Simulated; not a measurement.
**The substitutional impurity Mg_Zn in ZnS (F-43m) at charge −1**

How does the lattice of ZnS (F-43m) respond to Mg_Zn at charge −1, and which states lie at the filling edge? The model is a cell of 54 host atoms with 1 Zn taken out and 1 Mg put in.

Calculated with an electronic-structure code; plane-wave PAW DFT, r2SCAN; relaxation and single points of a defect supercell at fixed charge in a uniform background.

**1. Set-up**

The cell holds 54 atoms: 26 Zn, 27 S and 1 Mg. Cell: a = 11.435 Å, b = 11.435 Å, c = 11.435 Å, α = 60.0°, β = 60.0°, γ = 60.0°. It derives from ZnS (space group F-43m). Nearest the centre at fractional (0.667, 0.333, 0.667): Mg47 at 0.00 Å, S22 at 2.33 Å, S40 at 2.33 Å, S24 at 2.33 Å, S28 at 2.33 Å, Zn43 at 3.81 Å, Zn35 at 3.81 Å, Zn11 at 3.81 Å. The cell carries charge −1.

Known beforehand: the electronic dielectric constant, 6.09, and the static one, 9.21, computed on the host (DFPT, PBEsol, on the r2SCAN cell), and a cell off the functional's own equilibrium shifts the ionic part.

The cell's shortest repeat is 11.4 Å.

The run is spin-polarised, with the moment locked to 1 μB.

**2. Relaxation, r2SCAN**

Each atom starts 0.05 Å or so off its site in a random direction: a symmetric start keeps its symmetry, and would miss off-centre moves and Jahn–Teller distortions. Forces are taken at one point at (¼, ¼, ¼). The cell holds 1 electron more than the neutral one, with a uniform background that keeps it neutral on the whole. The electron count is odd, so at least one spin is unpaired; this run locks the moment at 1 μB.

File qm1_M1.relax/input.yaml:

```yaml
crystal:
  lattice:
    - [0.0, 8.08548368, 8.08548368]
    - [8.08548368, 0.0, 8.08548368]
    - [8.08548368, 8.08548368, 0.0]
  atoms:
    - { symbol: Zn, position: [0.0, 0.0, 0.0] }
    - { symbol: S, position: [0.25, 0.25, 0.25] }
    - { symbol: Zn, position: [0.0, 0.0, 0.33333333] }
    - { symbol: S, position: [0.25, 0.25, 0.58333333] }
    - { symbol: Zn, position: [0.0, 0.0, 0.66666667] }
    - { symbol: S, position: [0.25, 0.25, 0.91666667] }
    - { symbol: Zn, position: [0.0, 0.33333333, 0.0] }
    - { symbol: S, position: [0.25, 0.58333333, 0.25] }
    - { symbol: Zn, position: [0.0, 0.33333333, 0.33333333] }
    - { symbol: S, position: [0.25, 0.58333333, 0.58333333] }
    - { symbol: Zn, position: [0.0, 0.33333333, 0.66666667] }
    - { symbol: S, position: [0.25, 0.58333333, 0.91666667] }
    - { symbol: Zn, position: [0.0, 0.66666667, 0.0] }
    - { symbol: S, position: [0.25, 0.91666667, 0.25] }
    - { symbol: Zn, position: [0.0, 0.66666667, 0.33333333] }
    - { symbol: S, position: [0.25, 0.91666667, 0.58333333] }
    - { symbol: Zn, position: [0.0, 0.66666667, 0.66666667] }
    - { symbol: S, position: [0.25, 0.91666667, 0.91666667] }
    - { symbol: Zn, position: [0.33333333, 0.0, 0.0] }
    - { symbol: S, position: [0.58333333, 0.25, 0.25] }
    - { symbol: Zn, position: [0.33333333, 0.0, 0.33333333] }
    - { symbol: S, position: [0.58333333, 0.25, 0.58333333] }
    - { symbol: Zn, position: [0.33333333, 0.0, 0.66666667] }
    - { symbol: S, position: [0.58333333, 0.25, 0.91666667] }
    - { symbol: Zn, position: [0.33333333, 0.33333333, 0.0] }
    - { symbol: S, position: [0.58333333, 0.58333333, 0.25] }
    - { symbol: Zn, position: [0.33333333, 0.33333333, 0.33333333] }
    - { symbol: S, position: [0.58333333, 0.58333333, 0.58333333] }
    - { symbol: Zn, position: [0.33333333, 0.33333333, 0.66666667] }
    - { symbol: S, position: [0.58333333, 0.58333333, 0.91666667] }
    - { symbol: Zn, position: [0.33333333, 0.66666667, 0.0] }
    - { symbol: S, position: [0.58333333, 0.91666667, 0.25] }
    - { symbol: Zn, position: [0.33333333, 0.66666667, 0.33333333] }
    - { symbol: S, position: [0.58333333, 0.91666667, 0.58333333] }
    - { symbol: Zn, position: [0.33333333, 0.66666667, 0.66666667] }
    - { symbol: S, position: [0.58333333, 0.91666667, 0.91666667] }
    - { symbol: Zn, position: [0.66666667, 0.0, 0.0] }
    - { symbol: S, position: [0.91666667, 0.25, 0.25] }
    - { symbol: Zn, position: [0.66666667, 0.0, 0.33333333] }
    - { symbol: S, position: [0.91666667, 0.25, 0.58333333] }
    - { symbol: Zn, position: [0.66666667, 0.0, 0.66666667] }
    - { symbol: S, position: [0.91666667, 0.25, 0.91666667] }
    - { symbol: Zn, position: [0.66666667, 0.33333333, 0.0] }
    - { symbol: S, position: [0.91666667, 0.58333333, 0.25] }
    - { symbol: Zn, position: [0.66666667, 0.33333333, 0.33333333] }
    - { symbol: S, position: [0.91666667, 0.58333333, 0.58333333] }
    - { symbol: Mg, position: [0.66666667, 0.33333333, 0.66666667] }
    - { symbol: S, position: [0.91666667, 0.58333333, 0.91666667] }
    - { symbol: Zn, position: [0.66666667, 0.66666667, 0.0] }
    - { symbol: S, position: [0.91666667, 0.91666667, 0.25] }
    - { symbol: Zn, position: [0.66666667, 0.66666667, 0.33333333] }
    - { symbol: S, position: [0.91666667, 0.91666667, 0.58333333] }
    - { symbol: Zn, position: [0.66666667, 0.66666667, 0.66666667] }
    - { symbol: S, position: [0.91666667, 0.91666667, 0.91666667] }
  host:
    repeats: [3, 3, 3]
    atoms:
      - { symbol: Zn, position: [0.0, 0.0, 0.0] }
      - { symbol: S, position: [0.75, 0.75, 0.75] }
total_charge: -1
basis:
  ecutwfc: 500
  xc_grid: 2
hamiltonian:
  xc: r2scan
  pseudopotentials: { kind: paw, paw: { folder: soft_1 } }
kpoints:
  mp_grid: { grid: [1, 1, 1], shift: [0.25, 0.25, 0.25] }
magnetization:
  spin_polarized: true
  initial_magnetization: 1
  spin_locking: { lock_magnetization: hard }
scf:
  occupations: { method: fixed }
  max_iter: 80
output:
  forces: true
  charged_corrections:
    epsilon: 6.09
    static_epsilon: 9.21
    defect_position: [0.666667, 0.333333, 0.666667]
relax:
  f_tol: 0.02
  max_steps: 80
  random_displacement: { amplitude: 0.05, seed: 6232 }
checkpoint:
  write: "../qm1_M1.relax.run"
  compress: false
  write_wavefunctions: true
  write_every: 100000
```

Command:

```console
dft run input.yaml --threads 4 --pin off --max-ram 15073MiB --backend cpu --events-out ev --progress --plain --runs-dir out
```

Numbers of over 12 decimals in the logs are rounded to 6 here.

The log of the run:

```text
[... repeated set-up lines and file paths are left out, and long positions are rounded to six places ...]
Warning: This run holds its total moment fixed (magnetization.spin_locking.lock_magnetization: hard) and mixes its density by anderson or broyden (scf.mixing.algorithm, typed or taken by auto). [...]
Engine: dft, aarch64-unknown-linux-gnu
Pseudopotentials: kind: paw
Pseudopotential: Zn, paw, valence charge 12, recommended cutoff 500 eV (meta_gga), soft_1/Zn.paw
Pseudopotential: S, paw, valence charge 6, recommended cutoff 500 eV (meta_gga), soft_1/S.paw
Pseudopotential: Mg, paw, valence charge 10, recommended cutoff 500 eV (meta_gga), soft_1/Mg.paw
Functional definition: r2SCAN
  parameter k0 = 0.174
  parameter k1 = 0.065
  parameter a1 = 4.9479
  exchange = r2scan_x(k0 = k0, k1 = k1, a1 = a1)
  correlation = r2scan_c
Crystal: 54 atoms, lattice volume = 1057.178 Å³
Basis set: ecut = 500 eV, 26813 PW (Γ), exchange–correlation on 180×180×180 points (8 copies of the dense FFT grid, shifted against one another)
Bands: 297, of which v1, the nominal top of the filled ones, is band 243 counted from 1 (242 counted from 0)
Symmetry: 1 space group operations
k-points: 1
Non-local potential: Zn, projectors of the file, l = 0: 2, l = 1: 2, l = 2: 3, l = 3: 1
Non-local potential: S, projectors of the file, l = 0: 2, l = 1: 2, l = 2: 1
Non-local potential: Mg, projectors of the file, l = 0: 3, l = 1: 2, l = 2: 1
PAW form: soft (Blöchl's): semilocal exchange-correlation on the pseudo side does not see the compensation charge
PAW frozen core: Zn, regenerated for the run's functional (the file was generated under x = pbe(κ = 0.804, μ = 0.219515), c = pbe(β = 0.066725))
PAW frozen core: S, regenerated for the run's functional (the file was generated under x = pbe(κ = 0.804, μ = 0.219515), c = pbe(β = 0.066725))
PAW frozen core: Mg, regenerated for the run's functional (the file was generated under x = pbe(κ = 0.804, μ = 0.219515), c = pbe(β = 0.066725))
PAW one-centre angular grid: Zn, 590 points (default); XC on 160 Gauss nodes
PAW one-centre angular grid: S, 302 points (default); XC on 160 Gauss nodes
PAW one-centre angular grid: Mg, 302 points (default); XC on 224 Gauss nodes
Initial density: superposition of atomic densities (chi_scale 0.1, normalization cell, long waves kept (reshape's long-wave potential 0.05 eV rms))
Starting moments: Σ|m| = 1 μB on 54 of 54 sites
Initial wavefunctions: pseudopotential atomic-orbital guess
Functional: x = r2scan, c = r2scan; τ floored in thin density (d = 2e-4 eV/Å³)
iter 1 solved again at ethr=2.75e-3 eV; its pass at ethr=3.10e-3 eV (dr2=1.34e1 eV) is discarded
SCF iter   1: F=—  HF=-112893.612618 eV  |F-HF|=—  |Δ(HF+E_count)|=         —  Δρ=2.39e-2 (↑2.18e-2 ↓2.39e-2)  dr2=1.34e1  dr2_τ=1.14e-1  dr2_m=1.63e-2  M=1.000 μB ∫|m|=1.000 μB  β_m=1.20  ethr=2.75e-3  ⟨swp⟩=1.0  Hψ=2812  notcnv=0  defer=98
preconditioner: auto → Resta (q_TF=auto, 2.396 Å⁻¹)  ε∞=5.5  [insulator: Δε(μ)=0.730 eV  Ē_g=11.818 eV  n_scr=258 (ndim 8)  ℏωp=24.9 eV  f_vac=0.000  ε∞_Penn≈5.5]
spin=Collinear: Resta preconditioning applied to the charge; magnetization (m = ρ↑ − ρ↓) channel mixes plain (no charge-response kernel on spin).
SCF iter   2: F=—  HF=-112893.215267 eV  |F-HF|=—  |Δ(HF+E_count)|=   3.97e-1  Δρ=1.43e-2 (↑1.43e-2 ↓1.42e-2)  dr2=6.04e0  dr2_τ=1.07e-2  dr2_m=2.04e-4  M=1.000 μB ∫|m|=1.030 μB  β_m=1.20  ethr=2.75e-3  ⟨swp⟩=3.0  Hψ=970  notcnv=0  defer=104  κ⁻¹=1.0e0(r=1)
SCF iter   3: F=—  HF=-112893.180934 eV  |F-HF|=—  |Δ(HF+E_count)|=   3.43e-2  Δρ=5.13e-3 (↑5.11e-3 ↓5.13e-3)  dr2=9.76e-1  dr2_τ=2.86e-3  dr2_m=1.15e-3  M=1.000 μB ∫|m|=1.064 μB  β_m=1.20  ethr=1.24e-3  ⟨swp⟩=2.0  Hψ=1062  notcnv=0  defer=104  κ⁻¹=4.6e-2(r=2)
SCF iter   4: F=—  HF=-112893.200955 eV  |F-HF|=—  |Δ(HF+E_count)|=   2.00e-2  Δρ=1.98e-3 (↑1.76e-3 ↓1.98e-3)  dr2=1.15e-1  dr2_τ=7.19e-4  dr2_m=9.84e-4  M=1.000 μB ∫|m|=1.076 μB  β_m=1.20  ethr=2.01e-4  ⟨swp⟩=4.0  Hψ=1067  notcnv=0  defer=104  κ⁻¹=9.7e-3(r=3)
SCF iter   5: F=—  HF=-112893.223468 eV  |F-HF|=—  |Δ(HF+E_count)|=   2.25e-2  Δρ=1.24e-3 (↑1.24e-3 ↓1.16e-3)  dr2=4.87e-2  dr2_τ=2.07e-4  dr2_m=1.13e-4  M=1.000 μB ∫|m|=1.075 μB  β_m=1.20  ethr=2.37e-5  ⟨swp⟩=2.0  Hψ=498  notcnv=0  defer=105  κ⁻¹=2.4e-3(r=4)
SCF iter   6: F=—  HF=-112893.232325 eV  |F-HF|=—  |Δ(HF+E_count)|=   8.86e-3  Δρ=3.80e-4 (↑3.30e-4 ↓3.80e-4)  dr2=3.75e-3  dr2_τ=3.75e-5  dr2_m=7.25e-5  M=1.000 μB ∫|m|=1.076 μB  β_m=1.20  ethr=1.00e-5  ⟨swp⟩=2.5  Hψ=984  notcnv=0  defer=105  κ⁻¹=3.1e-4(r=5)
SCF iter   7: F=—  HF=-112893.233045 eV  |F-HF|=—  |Δ(HF+E_count)|=   7.20e-4  Δρ=2.89e-4 (↑2.89e-4 ↓2.83e-4)  dr2=2.21e-3  dr2_τ=1.60e-5  dr2_m=1.35e-6  M=1.000 μB ∫|m|=1.075 μB  β_m=1.20  ethr=7.72e-7  ⟨swp⟩=2.0  Hψ=600  notcnv=0  defer=105  κ⁻¹=3.7e-5(r=6)
SCF iter   8: F=—  HF=-112893.233861 eV  |F-HF|=—  |Δ(HF+E_count)|=   8.17e-4  Δρ=8.07e-5 (↑7.55e-5 ↓8.07e-5)  dr2=1.97e-4  dr2_τ=1.85e-6  dr2_m=9.89e-7  M=1.000 μB ∫|m|=1.074 μB  β_m=1.20  ethr=4.55e-7  ⟨swp⟩=2.0  Hψ=980  notcnv=0  defer=105  κ⁻¹=3.8e-6(r=7)
SCF iter   9: F=—  HF=-112893.233896 eV  |F-HF|=—  |Δ(HF+E_count)|=   3.51e-5  Δρ=7.39e-5 (↑7.39e-5 ↓7.14e-5)  dr2=1.19e-4  dr2_τ=6.96e-7  dr2_m=1.50e-7  M=1.000 μB ∫|m|=1.074 μB  β_m=1.20  ethr=4.07e-8  ⟨swp⟩=2.0  Hψ=921  notcnv=0  defer=105  κ⁻¹=1.5e-6(r=8)
SCF iter  10: F=—  HF=-112893.233874 eV  |F-HF|=—  |Δ(HF+E_count)|=   2.26e-5  Δρ=2.56e-5 (↑2.47e-5 ↓2.56e-5)  dr2=1.70e-5  dr2_τ=1.04e-7  dr2_m=1.54e-7  M=1.000 μB ∫|m|=1.074 μB  β_m=1.20  ethr=2.45e-8  ⟨swp⟩=2.0  Hψ=741  notcnv=0  defer=105  κ⁻¹=9.6e-7(r=8)
SCF iter  11: F=-112893.233856 eV  HF=-112893.233854 eV  |F-HF|=1.56e-6  |Δ(HF+E_count)|=   1.98e-5  Δρ=9.40e-6 (↑9.21e-6 ↓9.40e-6)  dr2=1.88e-6  dr2_τ=1.55e-8  dr2_m=1.16e-8  M=1.000 μB ∫|m|=1.074 μB  ethr=2.06e-9  ⟨swp⟩=4.0  Hψ=1733  notcnv=0
SCF 1 converged in 11 iterations: F = -112893.233856 eV  dr2 = 1.88e-6
  greatest PAW one-centre occupation: 1.000 electrons in one spin orbital (limit 2), on the Mg atom at site 46 (counted from 0), in its partial waves of l = 0
relax step   1: F+E_penalty+E_count = -112893.23385555 eV  Δ(F+E_penalty+E_count) = +0.000e0 eV  max|allowed force component| = 8.971e-1 eV/Å  Δτ_max = 0.0000 Å  (11 SCF iters, dr2 threshold 1.00e-5 eV, accepted)
[... the SCF cycles and remarks between the steps are left out from here to the last step ...]
relax step   2: F+E_penalty+E_count = -112893.66437826 eV  Δ(F+E_penalty+E_count) = -4.305e-1 eV  max|allowed force component| = 3.210e-1 eV/Å  Δτ_max = 0.0791 Å  (7 SCF iters, dr2 threshold 5.03e-5 eV, accepted)
[...]
SCF iter   4: F=—  HF=-112893.804729 eV  |F-HF|=—  |Δ(HF+E_count)|=   1.05e-4  Δρ=2.22e-5 (↑1.92e-5 ↓2.22e-5)  dr2=2.15e-5  dr2_τ=6.91e-8  dr2_m=2.52e-7  M=1.000 μB ∫|m|=1.074 μB  β_m=1.20  ethr=7.41e-8  ⟨swp⟩=2.5  Hψ=978  notcnv=0  defer=98  κ⁻¹=8.7e-4(r=3)
SCF iter   5: F=—  HF=-112893.805364 eV  |F-HF|=—  |Δ(HF+E_count)|=   6.35e-4  Δρ=1.49e-5 (↑1.49e-5 ↓1.32e-5)  dr2=1.10e-5  dr2_τ=2.59e-8  dr2_m=5.92e-8  M=1.000 μB ∫|m|=1.074 μB  β_m=1.20  ethr=4.43e-9  ⟨swp⟩=2.0  Hψ=742  notcnv=0  defer=98  κ⁻¹=7.0e-4(r=4)
SCF iter   6: F=—  HF=-112893.805367 eV  |F-HF|=—  |Δ(HF+E_count)|=   2.79e-6  Δρ=4.23e-6 (↑4.23e-6 ↓4.06e-6)  dr2=7.57e-7  dr2_τ=6.87e-9  dr2_m=2.15e-8  M=1.000 μB ∫|m|=1.074 μB  β_m=1.20  ethr=2.26e-9  ⟨swp⟩=2.0  Hψ=980  notcnv=0  defer=98  κ⁻¹=1.4e-4(r=5)
SCF iter   7: F=—  HF=-112893.805367 eV  |F-HF|=—  |Δ(HF+E_count)|=   2.30e-7  Δρ=2.65e-6 (↑2.61e-6 ↓2.65e-6)  dr2=2.82e-7  dr2_τ=1.18e-9  dr2_m=1.02e-9  M=1.000 μB ∫|m|=1.074 μB  β_m=1.20  ethr=1.56e-10  ⟨swp⟩=2.0  Hψ=941  notcnv=0  defer=98  κ⁻¹=2.4e-5(r=6)
SCF iter   8: F=—  HF=-112893.805368 eV  |F-HF|=—  |Δ(HF+E_count)|=   2.20e-7  Δρ=1.25e-6 (↑1.25e-6 ↓1.14e-6)  dr2=4.61e-8  dr2_τ=2.80e-10  dr2_m=1.05e-9  M=1.000 μB ∫|m|=1.074 μB  β_m=1.20  ethr=2.06e-11  ⟨swp⟩=3.0  Hψ=2061  notcnv=0  κ⁻¹=8.0e-6(r=7)
SCF iter   9: F=-112893.805368 eV  HF=-112893.805368 eV  |F-HF|=6.01e-9  |Δ(HF+E_count)|=   6.10e-8  Δρ=5.25e-7 (↑5.25e-7 ↓5.11e-7)  dr2=9.30e-9  dr2_τ=4.05e-11  dr2_m=9.40e-11  M=1.000 μB ∫|m|=1.074 μB  ethr=9.50e-12  ⟨swp⟩=3.0  Hψ=1570  notcnv=0
SCF 5 converged in 9 iterations: F = -112893.805368 eV  dr2 = 9.30e-9
relax step   5: F+E_penalty+E_count = -112893.80536762 eV  Δ(F+E_penalty+E_count) = -1.427e-3 eV  max|allowed force component| = 6.799e-3 eV/Å  Δτ_max = 0.0076 Å  (9 SCF iters, accepted)
NSCF: frozen V_eff on 1 k-points
the band table was solved once a step of the walk had ended and its energy, with any forces and stress, was formed, with the checks that follow a solve (2635 applications of the Hamiltonian). They found nothing against the state; [...]
iter 1 solved again at ethr=1.94e-12 eV; its pass at ethr=3.10e-3 eV (dr2=9.39e-9 eV) is discarded
SCF iter   1: F=—  HF=-112893.805368 eV  |F-HF|=—  |Δ(HF+E_count)|=         —  Δρ=5.25e-7 (↑5.25e-7 ↓5.11e-7)  dr2=9.35e-9  dr2_τ=4.06e-11  dr2_m=9.48e-11  M=1.000 μB ∫|m|=1.074 μB  β_m=1.20  ethr=1.94e-12  ⟨swp⟩=2.0  Hψ=2127  notcnv=0
SCF iter   2: F=-112893.805368 eV  HF=-112893.805368 eV  |F-HF|=3.96e-9  |Δ(HF+E_count)|=   2.94e-9  Δρ=4.00e-7 (↑4.00e-7 ↓3.96e-7)  dr2=5.81e-9  dr2_τ=2.19e-11  dr2_m=3.40e-12  M=1.000 μB ∫|m|=1.074 μB  ethr=1.93e-12  ⟨swp⟩=2.0  Hψ=1087  notcnv=0
SCF 6 converged in 2 iterations: F = -112893.805368 eV  dr2 = 5.81e-9
NSCF: frozen V_eff on 1 k-points
the band table was solved once a step of the walk had ended and its energy, with any forces and stress, was formed, with the checks that follow a solve (1803 applications of the Hamiltonian). They found nothing against the state; [...]
SCF converged after 2 iterations
Stability not checked: this state was not tested for a lower state beside it, because the mixer in use, unlike msr1, does not test its closes by its own steps (another_mixer; see scf.mixing.algorithm and scf.lower_state_search)
Magnetization: 1.0000 μB (243.0000 up, 242.0000 down)
Absolute magnetization: 1.0879 μB (∫|ρ↑−ρ↓|, with the PAW one-centre terms)
Spin contamination: 0.0003 ħ² per cell (⟨S²⟩ above its minimum at these occupations)
Per-site moments (μB) at R_I (Å): [(0.00785416, 0.960255), (0.010775, 0.959154), (0.00775699, 0.959601), [... 51 left out ...]
Free energy (F): -112893.805368 eV
Harris-Foulkes:  -112893.805368 eV  (|F-HF|=3.96e-9)
Internal energy: -112893.805368 eV  (E = F + TS)
E sigma→0 (E₀):  -112893.805368 eV
Fermi energy:    8.712995 (↑ 8.712995, ↓ 5.525836) eV
--- Per-component energies (eV) ---
  E_band       = -393.018722
  E_kinetic    = 6753.243978
  E_local      = -61007.441308  (includes V_loc(G=0)·N_el)
  E_nonlocal   = 22616.763187
  E_hartree    = 23268.571112
  E_xc         = -4126.099822
  E_vxc        = -3797.835324  (∫ρ·V_xc dr)
  E_paw        = -66791.836354  (= ΣΔE_a)
  E_vpaw       = -11679.755198  (= ΣTr[D̂ρ^β])
  E_aug_tail   = 0.001761  (compensation charges beyond the density's cutoff)
  E_vtau       = 184.863995  (kinetic-family band-sum trace: ∫τ·v_τ [+ j·A + Jᵃ·Aᵃ] dr)
  E_ewald      = -33599.269974
  E_core_change = -7.737948  (= ΣΔE_core)
  E_smearing   = -0.000000  (= −TS)
  E_closure    = -0.000000  (closes the sum)
  E_deformation_potential = -11.922943  (in the stress; not in F)
  Σ components = -112893.805368   (vs F -112893.805368, Δ=0.00e0)
--- Forces (eV/Å), atoms counted from 1 ---
  atom   1  Zn    -0.00536848     0.00317117    -0.00060113
  atom   2  S      0.00420103     0.00076879    -0.00246964
  [... 8 atoms left out ...]
  atom  11  Zn    -0.00062999    -0.00114404     0.00291990
  [... 10 atoms left out ...]
  atom  22  S      0.00254362    -0.00269841     0.00412174
  [... 1 atom left out ...]
  atom  24  S     -0.00169335    -0.00677922    -0.00032594
  atom  25  Zn    -0.00189849     0.00153480     0.00037186
  [... 2 atoms left out ...]
  atom  28  S     -0.00103153    -0.00061735    -0.00606254
  [... 6 atoms left out ...]
  atom  35  Zn    -0.00286519     0.00363776    -0.00162116
  [... 4 atoms left out ...]
  atom  40  S     -0.00415334    -0.00108397     0.00029939
  [... 2 atoms left out ...]
  atom  43  Zn    -0.00143961     0.00040454     0.00059698
  [... 3 atoms left out ...]
  atom  47  Mg    -0.00409320    -0.00224170    -0.00243619
  [... 5 atoms left out ...]
  atom  53  Zn     0.00056757     0.00424554     0.00186144
  [... 1 atom left out ...]
  max |Σ_I F_I| component: 9.33e-4 eV/Å
--- Charged-cell corrections in eV (Makov–Payne, q = -1.000 e, ε = 9.210) ---
  F (periodic)     = -112893.805368  (uncorrected; the corrections below are reported, never added to it)
  E_corr1          = +0.221642  (monopole, q²α_M/2εL)
  F Makov-Payne    = -112893.583725  (F + E_corr1; no measured alignment; for a localised charge, not one spread in a band: unchecked)
  no potential alignment in this run, which stands beside a crystal: run the host's input off dft write-host-input, and read the two finished runs by dft place-levels (neither reads a slab, a wire or a sheet, whose cell leaves a vacuum)
--- Band table (eV) ---
  k-point 0 ↑: bands = ["-71.7586", "-36.8641", "-36.8618", "-36.8617", [... 289 left out ...] "12.8299", "12.8305", "12.9463", "12.9567"]
  k-point 0 ↓: bands = ["-71.7579", "-36.8630", "-36.8608", "-36.8606", [... 289 left out ...] "12.8639", "12.8644", "12.9806", "12.9854"]
--- Relaxed structure (5 steps of the walk, 4 accepted, 0 SCFs on fresh bases) ---
  F+E_penalty+E_count = -112893.80536762 eV   max|allowed force component| = 6.799e-3 eV/Å
  atoms:
    - { symbol: Zn, position: [-0.000394, 0.000155, -0.000561] }
    - { symbol: S, position: [0.250140, 0.250157, 0.249761] }
    [... 8 atoms left out ...]
    - { symbol: Zn, position: [0.001338, 0.333324, 0.666300] }
    [... 10 atoms left out ...]
    - { symbol: S, position: [0.580912, 0.247908, 0.580680] }
    [... 1 atom left out ...]
    - { symbol: S, position: [0.580522, 0.247478, 0.924686] }
    - { symbol: Zn, position: [0.331302, 0.333533, 0.000718] }
    [... 2 atoms left out ...]
    - { symbol: S, position: [0.580452, 0.591898, 0.580135] }
    [... 6 atoms left out ...]
    - { symbol: Zn, position: [0.331196, 0.668175, 0.666144] }
    [... 4 atoms left out ...]
    - { symbol: S, position: [0.924778, 0.247435, 0.580298] }
    [... 2 atoms left out ...]
    - { symbol: Zn, position: [0.666353, 0.333573, 0.001191] }
    [... 3 atoms left out ...]
    - { symbol: Mg, position: [0.666787, 0.333905, 0.666700] }
    [... 5 atoms left out ...]
    - { symbol: Zn, position: [0.666369, 0.668363, 0.666156] }
    [... 1 atom left out ...]
```

Elapsed: 6.3 min, on 4 threads of Arm Neoverse V1, shared host; peak memory 4.9 GiB.

The steps of the relaxation:

```tsv
step	energy less that of the first step (eV)	largest force component (eV/Å)
1	0.0000	0.8971
2	-0.4305	0.3210
3	-0.5701	0.0352
4	-0.5664	0.0528
5	-0.5715	0.0068
```

Relaxation step 4 was tried and not accepted.

The atoms that moved most (Å, from the sites as typed, ahead of the random displacement, the mean shift of all atoms taken out):

```tsv
atom	dx	dy	dz	length
S24	0.047	0.047	-0.043	0.079
S28	0.046	-0.044	0.046	0.078
S40	-0.043	0.046	0.045	0.077
S22	-0.036	-0.036	-0.037	0.063
Zn5	-0.017	0.009	-0.006	0.020
Zn35	0.010	-0.017	-0.005	0.020
Zn51	-0.007	-0.016	0.008	0.020
Zn9	-0.016	-0.005	0.009	0.019
```

The largest force component ends at 0.0068 eV/Å, within the tolerance of 0.02 eV/Å. The energy fell by 0.57 eV, counted from the randomly displaced start.

Neighbours of Mg47 at the end:

```tsv
atom	distance (Å)
S22	2.408
S24	2.409
S40	2.409
S28	2.409
Zn53	3.819
Zn11	3.820
Zn43	3.820
Zn25	3.828
Zn37	3.828
Zn51	3.830
Zn35	3.830
Zn9	3.830
Zn5	3.831
Zn29	3.836
Zn41	3.837
Zn45	3.837
```

[end of part 1 of 2]

[Logs are printed without paths, hosts, clocks, repeated set-up lines and the standing remarks that a program may print on its own settings, such as how far it seeks lower states.]

[Hosts, paths, dates, database ids (printed as entryN), source tags and the programs' standing remarks are cut or masked in the printed files.]

[A defect's name tells the site on which it was built; relaxed atoms can leave that site.]

[For some hosts the program warned that the k-mesh of the response run may be too coarse for force constants and the static dielectric constant; such warnings are not shown here.]
